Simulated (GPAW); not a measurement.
# PbS (Galena): what the settings do to the optical spectrum

Settings are changed, step by step, from a base run on PbS (Galena). The cell comes from an older database entry, whose edges can differ from later determinations, mostly by under a per cent.

Program: GPAW 26.7.0. Level of theory: DFT, PBE, plane-wave PAW (GPAW data sets), scalar-relativistic, RPA, optical limit. Results are calculated unless marked as measured.

The database entry behind the starting cell differs from later determinations by our own check (about 0.1 % short), so it need not match the best structure at ambient conditions.

## (1) Starting point

Symmetry: Fm-3m, No. 225, cubic system. The conventional cell has a = 5.931 Å, b = 5.931 Å, c = 5.931 Å, α = 90.00°, β = 90.00°, γ = 90.00°. Pb has 6 S at 2.97 Å nearest. Nearest to S lie 6 Pb at 2.97 Å. Farther neighbours and most contacts between anions are not listed.

## (2) Ground state

First the ground state: is it a metal or has it a gap?

This step: DFT, PBE, plane-wave PAW (GPAW data sets), scalar-relativistic, ground state (GPAW 26.7.0).

Input file gs.py:

```python
from ase import Atoms
from ase.dft.bandgap import bandgap
from gpaw import GPAW, PW, FermiDirac

atoms = Atoms(['Pb', 'S'],
              cell=[[0.000000000000, 2.965750000000, 2.965750000000],
                    [2.965750000000, 0.000000000000, 2.965750000000],
                    [2.965750000000, 2.965750000000, 0.000000000000]],
              scaled_positions=[[0.000000000000, 0.000000000000, 0.000000000000],
                                [0.500000000000, 0.500000000000, 0.500000000000]],
              pbc=[True, True, True])
atoms.calc = GPAW(mode=PW(500), xc='PBE', kpts={'size': (7, 7, 7), 'gamma': True},
                  occupations=FermiDirac(0.05), maxiter=150, txt='gs.txt')
print('energy (eV)', atoms.get_potential_energy())
print('Fermi level (eV)', atoms.calc.get_fermi_level())
print('valence electrons', atoms.calc.get_number_of_electrons())
print('gap (eV)', bandgap(atoms.calc, output=None)[0])
print('direct gap (eV)', bandgap(atoms.calc, direct=True, output=None)[0])
atoms.calc.write('gs.gpw')
```

Run with:

```bash
$ OMP_NUM_THREADS=1 python gs.py
```

Numbers of over 12 decimals in the logs are rounded to 6 here.

The log of the run:

```text
__  _  _
 | _ |_)|_||  |
 |__||  | ||/\| - 26.7.0

Versions:
  Python: 3.12.14
  ASE:    3.29.0
  Numpy:  2.5.5
  Scipy:  1.18.1
  Libxc:  7.0.0

Input parameters:
  mode=PW(ecut=500.0),
  kpts=MonkhorstPack(size=(7, 7, 7), gamma=True),
  maxiter=150,
  occupations=Occupations(name='fermi-dirac', width=0.05, fixmagmom=False),
  xc=XC(name='PBE')

Diagonalizing LCAO Hamiltonian
Converting LCAO to pw mode

[...]
|          2 |       -10.582 |     2.000 |
|          3 |       -10.573 |     2.000 |
[...]
|         11 |        11.415 |     0.000 |
|         12 |        11.415 |     0.000 |

Gap: 0.930 eV
Transition (v -> c):
  (s=0, k=19, n=9, [0.43, 0.43, 0.43]) -> (s=0, k=19, n=10, [0.43, 0.43, 0.43])
No difference between direct/indirect transitions

--- standard output ---
energy (eV) -8.966399
Fermi level (eV) 6.459980
valence electrons 20.0
gap (eV) 0.930054
direct gap (eV) 0.930054
[key lines of the parts left out:]
Converged in 9 steps
Free energy:      -8.966401
dipole moment: (-25.073549, -25.073549, -25.073549)  # |e|*Ang
```

The job ended after 9.1 s (1 thread of Arm Neoverse V1, shared host; peak memory 0.14 GiB).

Read-outs, printed or worked out from the files:

- energy: -8.966 eV
- Fermi energy: 6.460 eV
- gap on the k-mesh: 0.9301 eV
- direct gap on the mesh: 0.9301 eV
- electrons: 20

There is a gap, 0.93 eV on this mesh (points off the mesh can give less), so no carriers' term is needed.

## (3) Bands for the response

The response needs many more empty bands than the density does.

This step: DFT, PBE, plane-wave PAW (GPAW data sets), scalar-relativistic, bands at fixed density (GPAW 26.7.0).

Input file nscf.py:

```python
from ase.dft.bandgap import bandgap
from gpaw import GPAW, FermiDirac

calc = GPAW('gs.gpw').fixed_density(kpts={'size': (10, 10, 10), 'gamma': True}, nbands=43, convergence={'bands': 37},
                                    occupations=FermiDirac(0.001), txt='nscf.txt')
print('gap (eV)', bandgap(calc, output=None)[0])
print('direct gap (eV)', bandgap(calc, direct=True, output=None)[0])
print('top band over the Fermi level (eV)', min(calc.get_eigenvalues(kpt=k)[36] for k in range(len(calc.get_ibz_k_points()))) - calc.get_fermi_level())
calc.write('full.gpw', mode='all')
```

Run with:

```bash
$ OMP_NUM_THREADS=1 python nscf.py
```

The log of the run:

```text
Diagonalizing LCAO Hamiltonian
Converting LCAO to pw mode
convergence criteria:
- Maximum integral of absolute [eigenst]ate change: 4e-08 eV^2 / valence electron
maximum number of iterations: 150

SCF iterations
|iter     |      energy | eigst |  dens |
|iter:   1||             | +3.62 |       |
|iter:   2||             | +2.21 |       |
|iter:   3||             | +1.30 |       |
[...]
|iter:  16||             | -6.93 |       |
|iter:  17||             | -7.35 |       |
|iter:  18||             | -7.80c|       |
SCF steps: 18
  __  _  _
 | _ |_)|_||  |
 |__||  | ||/\| - 26.7.0

Versions:
  Python: 3.12.14
  ASE:    3.29.0
  Numpy:  2.5.5
  Scipy:  1.18.1
  Libxc:  7.0.0

Input parameters:
  mode=PW(ecut=500.0),
  convergence={'bands': 37},
  gpts=array([24, 24, 24]),
  kpts=MonkhorstPack(size=(10, 10, 10), gamma=True),
  maxiter=150,
  nbands=43,
  occupations=Occupations(name='fermi-dirac', width=0.001, fixmagmom=False),
  parallel={},
  xc=XC(name='PBE')

--- standard output ---
gap (eV) 0.310103
direct gap (eV) 0.310103
top band over the Fermi level (eV) 29.343484
```

Wall time 95 s (1 thread); peak memory 0.2 GiB.

Read-outs, printed or worked out from the files:

```
gap on the k-mesh      : 0.3101 eV
direct gap on the mesh : 0.3101 eV
```

## (4) Dielectric function, RPA

Local fields let the induced charge screen the field inside the cell, which as a rule lowers ε, most along directions where the density is uneven.

This step: DFT, PBE, plane-wave PAW (GPAW data sets), scalar-relativistic, RPA, optical limit (GPAW 26.7.0).

Input file df.py:

```python
from gpaw.response.df import DielectricFunction

df = DielectricFunction('full.gpw', frequencies={'type': 'nonlinear', 'domega0': 0.03, 'omega2': 8},
                        ecut=60,
                        eta=0.1,
                        nbands=37,
                        txt='df.txt')
for direction in ['x']:
    df.get_dielectric_function(xc='RPA', direction=direction, filename=f'df_{direction}.csv')
```

Run with:

```bash
$ OMP_NUM_THREADS=1 python df.py
```

The log of the run:

```text
Using integrator: PointIntegrator
NonLinearFrequencyDescriptor(from 0.000 to 49.845 eV, 465 points)
Nonperiodic BCs:  [False False False]
Using integrator: PointIntegrator
NonLinearFrequencyDescriptor(from 0.000 to 49.845 eV, 465 points)
Nonperiodic BCs:  [False False False]

Calculating chi0 body with:
    Ground state adapter containing:
    Number of spins: 1
    Number of kpoints: 1000
    Number of irreducible kpoints: 47
    Number of completely occupied states: 10
    Number of partially occupied states: 10

    Linear response parametrization:
    q_c: [0.0, 0.0, 0.0]
[...]
Calculating chi0 optical extensions with:
    Ground state adapter containing:
    Number of spins: 1
    Number of kpoints: 1000
    Number of irreducible kpoints: 47
    Number of completely occupied states: 10
    Number of partially occupied states: 10

    Linear response parametrization:
    Number of frequency points: 465
    Planewave cutoff: 60.0
    Number of bands: 37
    Number of planewaves: 59
    Broadening (eta): 0.1
Integrating chi0 head and wings.

Symmetries of q_c:
    Direct symmetries (Uq -> q): 48
    Indirect symmetries (TUq -> q): 0
In total 48 allowed symmetries.

47 groups of equivalent kpoints. 95.3% reduction.

Integral kind: spectral function wings
```

It took 12 s on 1 thread; peak memory 0.3 GiB.

Read-outs, printed or worked out from the files:

| Quantity | Value |
| --- | --- |
| electronic dielectric constant ε∞, mean over x, y and z (by symmetry where fewer were run) | 20.95 |

The Im ε, E ∥ x has structure finer than the step of the table below, so its rows give means over 1 eV, whole bins alone (the curve runs from 0 to 21.9 eV). Peaks (eV: height): 0.3: 8.84, 2.8: 37.0, 3.9: 23.2.

Sum at mesh points, not converged in k; values under the direct gap are tails of Lorentzian lines. The Im ε, E ∥ x by photon energy; means over each step:

```tsv
photon energy (eV)	Im ε, E ∥ x
1	2.83
2	11.1
3	24.1
4	14.0
5	4.83
6	3.19
7	2.53
8	2.04
9	2.16
10	1.67
11	1.44
12	1.23
13	1.21
14	0.651
15	0.463
16	0.362
17	0.293
18	0.429
19	0.669
20	0.598
21	0.593
```

## (5) ALDA kernel

The adiabatic LDA kernel adds short-range exchange and correlation to the response; in crystals it binds no excitons.

This step: DFT, PBE, plane-wave PAW (GPAW data sets), scalar-relativistic, linear-response TDDFT with the ALDA kernel, optical limit (GPAW 26.7.0).

df.py: that of step 4 with these lines changed.

```diff
@@ -8,2 +8,2 @@
 for direction in ['x']:
-    df.get_dielectric_function(xc='RPA', direction=direction, filename=f'df_{direction}.csv')
+    df.get_dielectric_function(xc='ALDA', direction=direction, filename=f'df_{direction}.csv')
```

Run with:

```bash
$ OMP_NUM_THREADS=1 python df.py
```

The log of the run:

```text
Using integrator: PointIntegrator
NonLinearFrequencyDescriptor(from 0.000 to 49.845 eV, 465 points)
Nonperiodic BCs:  [False False False]
Using integrator: PointIntegrator
NonLinearFrequencyDescriptor(from 0.000 to 49.845 eV, 465 points)
Nonperiodic BCs:  [False False False]

Calculating chi0 body with:
    Ground state adapter containing:
    Number of spins: 1
    Number of kpoints: 1000
    Number of irreducible kpoints: 47
    Number of completely occupied states: 10
    Number of partially occupied states: 10

    Linear response parametrization:
    q_c: [0.0, 0.0, 0.0]
[...]
Calculating chi0 optical extensions with:
    Ground state adapter containing:
    Number of spins: 1
    Number of kpoints: 1000
    Number of irreducible kpoints: 47
    Number of completely occupied states: 10
    Number of partially occupied states: 10

    Linear response parametrization:
    Number of frequency points: 465
    Planewave cutoff: 60.0
    Number of bands: 37
    Number of planewaves: 59
    Broadening (eta): 0.1
Integrating chi0 head and wings.

Symmetries of q_c:
    Direct symmetries (Uq -> q): 48
    Indirect symmetries (TUq -> q): 0
In total 48 allowed symmetries.

47 groups of equivalent kpoints. 95.3% reduction.

Integral kind: spectral function wings
```

Run time: 14 s. Hardware: 1 thread; peak memory 0.78 GiB.

Read-outs, printed or worked out from the files:

| Item | Value |
| --- | --- |
| electronic dielectric constant ε∞, mean over x, y and z (by symmetry where fewer were run) | 21.50 |

The Im ε has structure finer than the step of the table below, so its rows give means over 0.5 eV, whole bins alone (the curve runs from 0 to 21.9 eV). Peaks (eV: height): base run 0.30: 8.84, 2.78: 37.0, 3.89: 23.2; ALDA kernel 0.30: 8.93, 2.74: 39.0, 3.85: 23.2.

The runs together. Table of Im ε by photon energy; means over each step:

```tsv
photon energy (eV)	base run	ALDA kernel
0.5	3.60	3.64
1.0	2.39	2.47
1.5	5.72	5.95
2.0	11.2	11.8
2.5	23.0	24.6
3.0	26.3	26.9
3.5	14.5	15.0
4.0	17.0	16.7
4.5	6.01	5.83
5.0	4.88	4.83
5.5	4.14	4.07
6.0	3.15	3.10
6.5	2.44	2.52
7.0	2.52	2.69
7.5	2.41	2.56
8.0	1.80	2.00
8.5	2.48	2.78
9.0	2.10	2.28
9.5	1.92	2.11
10.0	1.63	1.76
10.5	1.59	1.74
11.0	1.32	1.44
11.5	1.25	1.33
12.0	1.25	1.39
12.5	1.31	1.37
13.0	1.35	1.22
13.5	0.839	0.751
14.0	0.613	0.558
14.5	0.543	0.512
15.0	0.449	0.432
15.5	0.403	0.386
16.0	0.367	0.348
16.5	0.313	0.309
17.0	0.291	0.310
17.5	0.319	0.362
18.0	0.417	0.468
18.5	0.573	0.633
19.0	0.708	0.730
19.5	0.682	0.686
20.0	0.581	0.556
20.5	0.535	0.537
21.0	0.607	0.618
21.5	0.549	0.519
```

ε∞ goes from 21.0 to 21.5, at about the same cost with the bands' step included (this step alone took 14 s, against 12 s).

## (6) Summary of results

```
electronic dielectric constant ε∞, mean over x, y and z (by symmetry where fewer were run) (RPA) : 21.0
```

In words: ε∞ moves in “ALDA kernel” (+3 %). On the mesh the gap is 0.31 eV and the least direct gap 0.31 eV. In the base spectrum excitons and phonon-assisted transitions are missing; PBE gaps are as a rule too small, which pulls the onset down and ε∞ up, while the missing spin-orbit coupling works the other way with such heavy atoms. Spin-orbit coupling is left out although heavy atoms are present. In the base run the sum runs over mesh points 0.18 Å⁻¹ apart with no interpolation, so peaks are partly noise of the mesh; over so small a direct gap single mesh points weigh heavily, so ε∞, n and their changes from run to run can be far off.

[Machine, clock and banner lines and Python warnings are left out of the logs.]

[Logs are printed without paths, hosts, clocks, repeated set-up lines and the standing remarks that a program may print on its own settings, such as how far it seeks lower states.]

[Hosts, paths, dates, database ids (printed as entryN), source tags and the programs' standing remarks are cut or masked in the printed files.]
